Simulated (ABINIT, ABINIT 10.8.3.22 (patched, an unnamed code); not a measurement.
**A GW chain in ABINIT: NaMgF3 (Pm-3m)**

Wanted: ground state, empty states, screening and self-energy for NaMgF3 (Pm-3m).

Main program and level: ABINIT 10.8.3.22 (patched build); LDA and many-body steps on it, plane waves.

## (1) Set-up

The structure is cubic, space group Pm-3m (No. 221). Conventional cell: a = 3.951 Å, b = 3.951 Å, c = 3.951 Å, α = 90.00°, β = 90.00°, γ = 90.00°. Nearest to Na lie 12 F at 2.79 Å. Nearest to Mg lie 6 F at 1.98 Å. Nearest to F lie 2 Mg at 1.98 Å and 4 Na at 2.79 Å. Farther neighbours and most contacts between anions are not listed.

The cell and positions are those that the Materials Project relaxed with its own functionals (PBE, PBE+U or r2SCAN), kept fixed.

## (2) Ground state

This step: ABINIT 10.8.3.22 (patched build); DFT, LDA, plane waves, norm-conserving pseudopotentials.

The ground-state density comes first.

The input, run.abi:

```
acell 3*1.0 Angstrom
rprim 
  3.950839000000 0.000000000000 0.000000000000
  0.000000000000 3.950839000000 0.000000000000
  0.000000000000 0.000000000000 3.950839000000
ntypat 3
znucl 11 12 9
natom 5
typat 1 2 3 3 3
xred 
  0.000000000000 0.000000000000 0.000000000000
  0.500000000000 0.500000000000 0.500000000000
  0.500000000000 0.500000000000 0.000000000000
  0.500000000000 0.000000000000 0.500000000000
  0.000000000000 0.500000000000 0.500000000000
pp_dirpath "pseudos"
pseudos "Na.upf, Mg.upf, F.upf"
ecut 38
ngkpt 6 6 6
nshiftk 1
shiftk 0 0 0
kptopt 1
chksymbreak 0
nband 26
occopt 1
tolvrs 1e-10
nstep 60
prtwf 0
optforces 0
optstress 0
indata_prefix "in"
outdata_prefix "out"
tmpdata_prefix "tmp"
```

Run with:

```bash
abinit run.abi > log
```

Numbers of over 12 decimals in the logs are rounded to 6 here.

Output:

```text
.Version 10.8.3.22 of ABINIT. v10.8.2 released Aug 2026.

 Symmetries : space group Pm -3 m (#221); Bravais cP (primitive cubic)
================================================================================
 Values of the parameters that define the memory need of the present run
     intxc =       0    ionmov =       0      iscf =       7    lmnmax =       5
     lnmax =       5     mgfft =      45  mpssoang =       3    mqgrid =    3001
     natom =       5  nloc_mem =       1    nspden =       1   nspinor =       1
    nsppol =       1      nsym =      48    n1xccc =    2501    ntypat =       3
    occopt =       1   xclevel =       1
-    mband =          26        mffmem =           1         mkmem =          20
       mpw =        4677          nfft =       91125          nkpt =          20
================================================================================
  Rough estimation (10% accuracy) of disk space for files :
================================================================================

--------------------------------------------------------------------------------
------------- Echo of variables that govern the present computation ------------
--------------------------------------------------------------------------------
 -outvars: echo values of preprocessed input variables --------
            acell      1.8897261259E+00  1.8897261259E+00  1.8897261259E+00 Bohr

      chksymbreak           0
             ecut      3.80000000E+01 Hartree
-          fftalg         112

              ixc       -1012
              kpt      0.00000000E+00  0.00000000E+00  0.00000000E+00
                       1.66666667E-01  0.00000000E+00  0.00000000E+00
                       3.33333333E-01  0.00000000E+00  0.00000000E+00
                       5.00000000E-01  0.00000000E+00  0.00000000E+00
                       1.66666667E-01  1.66666667E-01  0.00000000E+00
                       3.33333333E-01  1.66666667E-01  0.00000000E+00
                       5.00000000E-01  1.66666667E-01  0.00000000E+00
                       3.33333333E-01  3.33333333E-01  0.00000000E+00
                       5.00000000E-01  3.33333333E-01  0.00000000E+00
   [... 9 further rows ...]
                       5.00000000E-01  5.00000000E-01  3.33333333E-01
                       5.00000000E-01  5.00000000E-01  5.00000000E-01
         kptrlatt        6    0    0      0    6    0      0    0    6
          kptrlen      4.47960221E+01
P           mkmem          20
            natom           5
            nband          26
            ngfft          45      45      45
             nkpt          20
            nstep          60
             nsym          48
           ntypat           3
              occ      2.000000  2.000000  2.000000  2.000000  2.000000  2.000000
                       2.000000  2.000000  2.000000  2.000000  2.000000  2.000000
                       2.000000  2.000000  2.000000  2.000000  2.000000  2.000000
                       2.000000  2.000000  0.000000  0.000000  0.000000  0.000000
                       0.000000  0.000000
        optforces           0
        optstress           0
            prtwf           0
            rprim      3.9508390000E+00  0.0000000000E+00  0.0000000000E+00
[...]
spgroup         221

           tolvrs      1.00000000E-10

             xred      0.0000000000E+00  0.0000000000E+00  0.0000000000E+00
[...]
znucl       11.00000   12.00000    9.00000

================================================================================

 chkinp: Checking input parameters for consistency.

================================================================================
== DATASET  1 ==================================================================
-   mpi_nproc: 1, omp_nthreads: -1 (-1 if OMP is not activated)

--- !DatasetInfo
iteration_state: {dtset: 1, }
dimensions: {natom: 5, nkpt: 20, mband: 26, nsppol: 1, nspinor: 1, nspden: 1, mpw: 4677, }
cutoff_energies: {ecut:  38.0, pawecutdg:  -1.0, }
electrons: {nelect:   4.00000000E+01, charge:   0.00000000E+00, occopt:   1.00000000E+00, tsmear:   1.00000000E-02, }

 Real(R)+Recip(G) space primitive vectors, cartesian coordinates (Bohr,Bohr^-1):
 R(1)=  7.4660037  0.0000000  0.0000000  G(1)=  0.1339405  0.0000000  0.0000000
 R(2)=  0.0000000  7.4660037  0.0000000  G(2)=  0.0000000  0.1339405  0.0000000
 R(3)=  0.0000000  0.0000000  7.4660037  G(3)=  0.0000000  0.0000000  0.1339405
 Unit cell volume ucvol=  4.1616409E+02 bohr^3
 Angles (23,13,12)=  9.00000000E+01  9.00000000E+01  9.00000000E+01 degrees

 getcut: wavevector=  0.0000  0.0000  0.0000  ngfft=  45  45  45
         ecut(hartree)=     38.000   => boxcut(ratio)=   2.12377

--- Pseudopotential description ------------------------------------------------
- Na Generated using ONCVPSP code by D. R. Hamann
- 11.00000   9.00000  180309                  znucl, zion, pspdat
12 -1012 1 -1 1968                            pspcod,pspxc,lmax,lloc,mmax
     nproj     2     2     0
  pspatm : epsatm=    9.37365322
         --- l  ekb(1:nproj) -->
[...]
pspatm: atomic psp has been read  and splines computed

- Mg Generated using ONCVPSP code by D. R. Hamann
- 12.00000  10.00000  180309                  znucl, zion, pspdat
12 -1012 1 -1 1510                            pspcod,pspxc,lmax,lloc,mmax
     nproj     2     2     0
  pspatm : epsatm=    9.23542517
         --- l  ekb(1:nproj) -->
[...]
pspatm: atomic psp has been read  and splines computed

- F Generated using ONCVPSP code by D. R. Hamann
-  9.00000   7.00000  201202                  znucl, zion, pspdat
12 -1012 2 -1 824                             pspcod,pspxc,lmax,lloc,mmax
     nproj     2     2     1
  pspatm : epsatm=    4.94580260
         --- l  ekb(1:nproj) -->
[...]
2   -2.364936
 pspatm: atomic psp has been read  and splines computed

   1.33785945E+03                                ecore*ucvol(ha*bohr**3)
--------------------------------------------------------------------------------

_setup2: Arith. and geom. avg. npw (full set) are    4656.079    4656.059

================================================================================

--- !BeginCycle
iteration_state: {dtset: 1, }
solver: {iscf: 7, nstep: 60, nline: 4, wfoptalg: 0, }
tolerances: {tolvrs: 1.00E-10, }

     iter   Etot(hartree)      deltaE(h)  residm     vres2
 ETOT  1  -178.75749606091    -1.788E+02 1.205E-01 4.534E+02
 ETOT  2  -178.82682026037    -6.932E-02 3.355E-03 2.998E+02
 ETOT  3  -178.95495195598    -1.281E-01 4.937E-03 1.685E+01
 ETOT  4  -178.95813791783    -3.186E-03 1.680E-03 3.370E-01
 ETOT  5  -178.95818210215    -4.418E-05 5.194E-04 9.594E-02
 ETOT  6  -178.95819711814    -1.502E-05 2.495E-04 1.387E-03
 ETOT  7  -178.95819735447    -2.363E-07 7.278E-05 1.098E-04
 ETOT  8  -178.95819737489    -2.042E-08 7.889E-05 4.346E-06
 ETOT  9  -178.95819737552    -6.261E-10 5.026E-05 2.638E-07
 ETOT 10  -178.95819737557    -4.843E-11 5.629E-05 5.967E-10
 ETOT 11  -178.95819737557    -8.953E-12 3.619E-05 1.108E-11

 At SCF step   11       vres2   =  1.11E-11 < tolvrs=  1.00E-10 =>converged.

--- !ResultsGS
iteration_state: {dtset: 1, }
comment   : Summary of ground state results
lattice_vectors:
- [  7.4660037,   0.0000000,   0.0000000, ]
- [  0.0000000,   7.4660037,   0.0000000, ]
- [  0.0000000,   0.0000000,   7.4660037, ]
lattice_lengths: [   7.46600,    7.46600,    7.46600, ]
lattice_angles: [ 90.000,  90.000,  90.000, ] # degrees, (23, 13, 12)
lattice_volume:   4.1616409E+02
convergence: {deltae: -8.953E-12, res2:  1.108E-11, residm:  3.619E-05, diffor:  0.000E+00, }
etotal    :  -1.78958197E+02
entropy   :   0.00000000E+00
fermie    :  -4.11580900E-02
cartesian_stress_tensor: null
pressure_GPa: null
xred      :
- [  0.0000E+00,   0.0000E+00,   0.0000E+00, Na]
- [  5.0000E-01,   5.0000E-01,   5.0000E-01, Mg]
- [  5.0000E-01,   5.0000E-01,   0.0000E+00,  F]
- [  5.0000E-01,   0.0000E+00,   5.0000E-01,  F]
- [  0.0000E+00,   5.0000E-01,   5.0000E-01,  F]
cartesian_forces: null
force_length_stats: {min: null, max: null, mean: null, }

 Integrated electronic density in atomic spheres:
 ------------------------------------------------
 Atom  Sphere_radius  Integrated_density
[...]
================================================================================

 ----iterations are completed or convergence reached----

 Mean square residual over all n,k,spin=   11.681E-08; max=  36.187E-06
 reduced coordinates (array xred) for    5 atoms
       0.000000000000      0.000000000000      0.000000000000
       0.500000000000      0.500000000000      0.500000000000
       0.500000000000      0.500000000000      0.000000000000
       0.500000000000      0.000000000000      0.500000000000
       0.000000000000      0.500000000000      0.500000000000
 rms dE/dt=  0.0000E+00; max dE/dt=  0.0000E+00; dE/dt below (all hartree)
    1       0.000000000000      0.000000000000      0.000000000000
    2       0.000000000000      0.000000000000      0.000000000000
    3       0.000000000000      0.000000000000      0.000000000000
    4       0.000000000000      0.000000000000      0.000000000000
    5       0.000000000000      0.000000000000      0.000000000000

 cartesian coordinates (angstrom) at end:
    1      0.000000     0.000000     0.000000
    2      1.975420     1.975420     1.975420
    3      1.975420     1.975420     0.000000
    4      1.975420     0.000000     1.975420
    5      0.000000     1.975420     1.975420
 length scales=  1.889726125908  1.889726125908  1.889726125908 bohr
              =  1.000000000000  1.000000000000  1.000000000000 angstroms
 prteigrs : about to open file out_EIG
 Fermi (or HOMO) energy (hartree) =  -0.04116   Average Vxc (hartree)=  -0.36670
 Eigenvalues (hartree) for nkpt=  20  k points:
 kpt#   1, nband= 26, wtk=  0.00463, kpt=  0.0000  0.0000  0.0000 (reduced coord)
  -2.60645   -1.78935   -1.41006   -1.41006   -1.41006   -0.77811   -0.77811   -0.77811
  -0.76984   -0.74049   -0.74049   -0.13970   -0.13970   -0.13970   -0.06484   -0.06484
  -0.06484   -0.05793   -0.05793   -0.05793    0.16649    0.43276    0.44281    0.44281
   0.50981    0.50981
 prteigrs : prtvol=0 or 1, do not print more k-points.

--- !EnergyTerms
iteration_state     : {dtset: 1, }
comment             : Components of total free energy in Hartree
kinetic             :  1.10207775989165E+02
hartree             :  5.99384425451806E+01
xc                  : -3.07030106433699E+01
Ewald energy        : -1.00905929746381E+02
psp_core            :  3.21474027495280E+00
local_psp           : -1.79452070091710E+02
non_local_psp       : -4.12581457034120E+01
total_energy        : -1.78958197375574E+02
total_energy_eV     : -4.86970063067125E+03
band_energy         : -2.80969508185148E+01

== END DATASET(S) ==============================================================
================================================================================

 -outvars: echo values of variables after computation  --------
           etotal     -1.7895819738E+02
            nband          26
             nkpt          20
          spgroup         221
 [... the other variables as echoed above ...]

 Calculation completed.
```

Wall time 82 s (1 MPI rank of Arm Neoverse V1, shared host); peak memory 0.11 GiB.

Numbers from this step:

| Quantity | Value |
| --- | --- |
| total energy | -4869.7006 eV |
| gap | 5.650 eV |
| k of the valence top | 0.5, 0.5, 0.5 |
| k of the conduction bottom | 0, 0, 0 |
| least direct gap | 6.107 eV |

The gap is indirect, with the least direct gap 0.46 eV higher.

[end of part 1 of 3]

[Paths, hosts, dates, memory and timing lines, banners, echoed tables and standing remarks are left out of the program output.]

[Logs are printed without paths, hosts, clocks, repeated set-up lines and the standing remarks that a program may print on its own settings, such as how far it seeks lower states.]

[Runs of the session that timed out or met a known fault of the program may be left out.]

[Hosts, paths, dates, database ids (printed as entryN), source tags and the programs' standing remarks are cut or masked in the printed files.]

[G0W0 gaps are taken among the corrected bands and points alone; a level outside them can change the order at an edge.]

[Where the unnamed code stands beside ABINIT at settings called matched, ABINIT's density can come from a denser mesh and the files from another edition; pairs whose starting gaps differed by over 0.03 eV were left out, so agreement reads better than it is.]
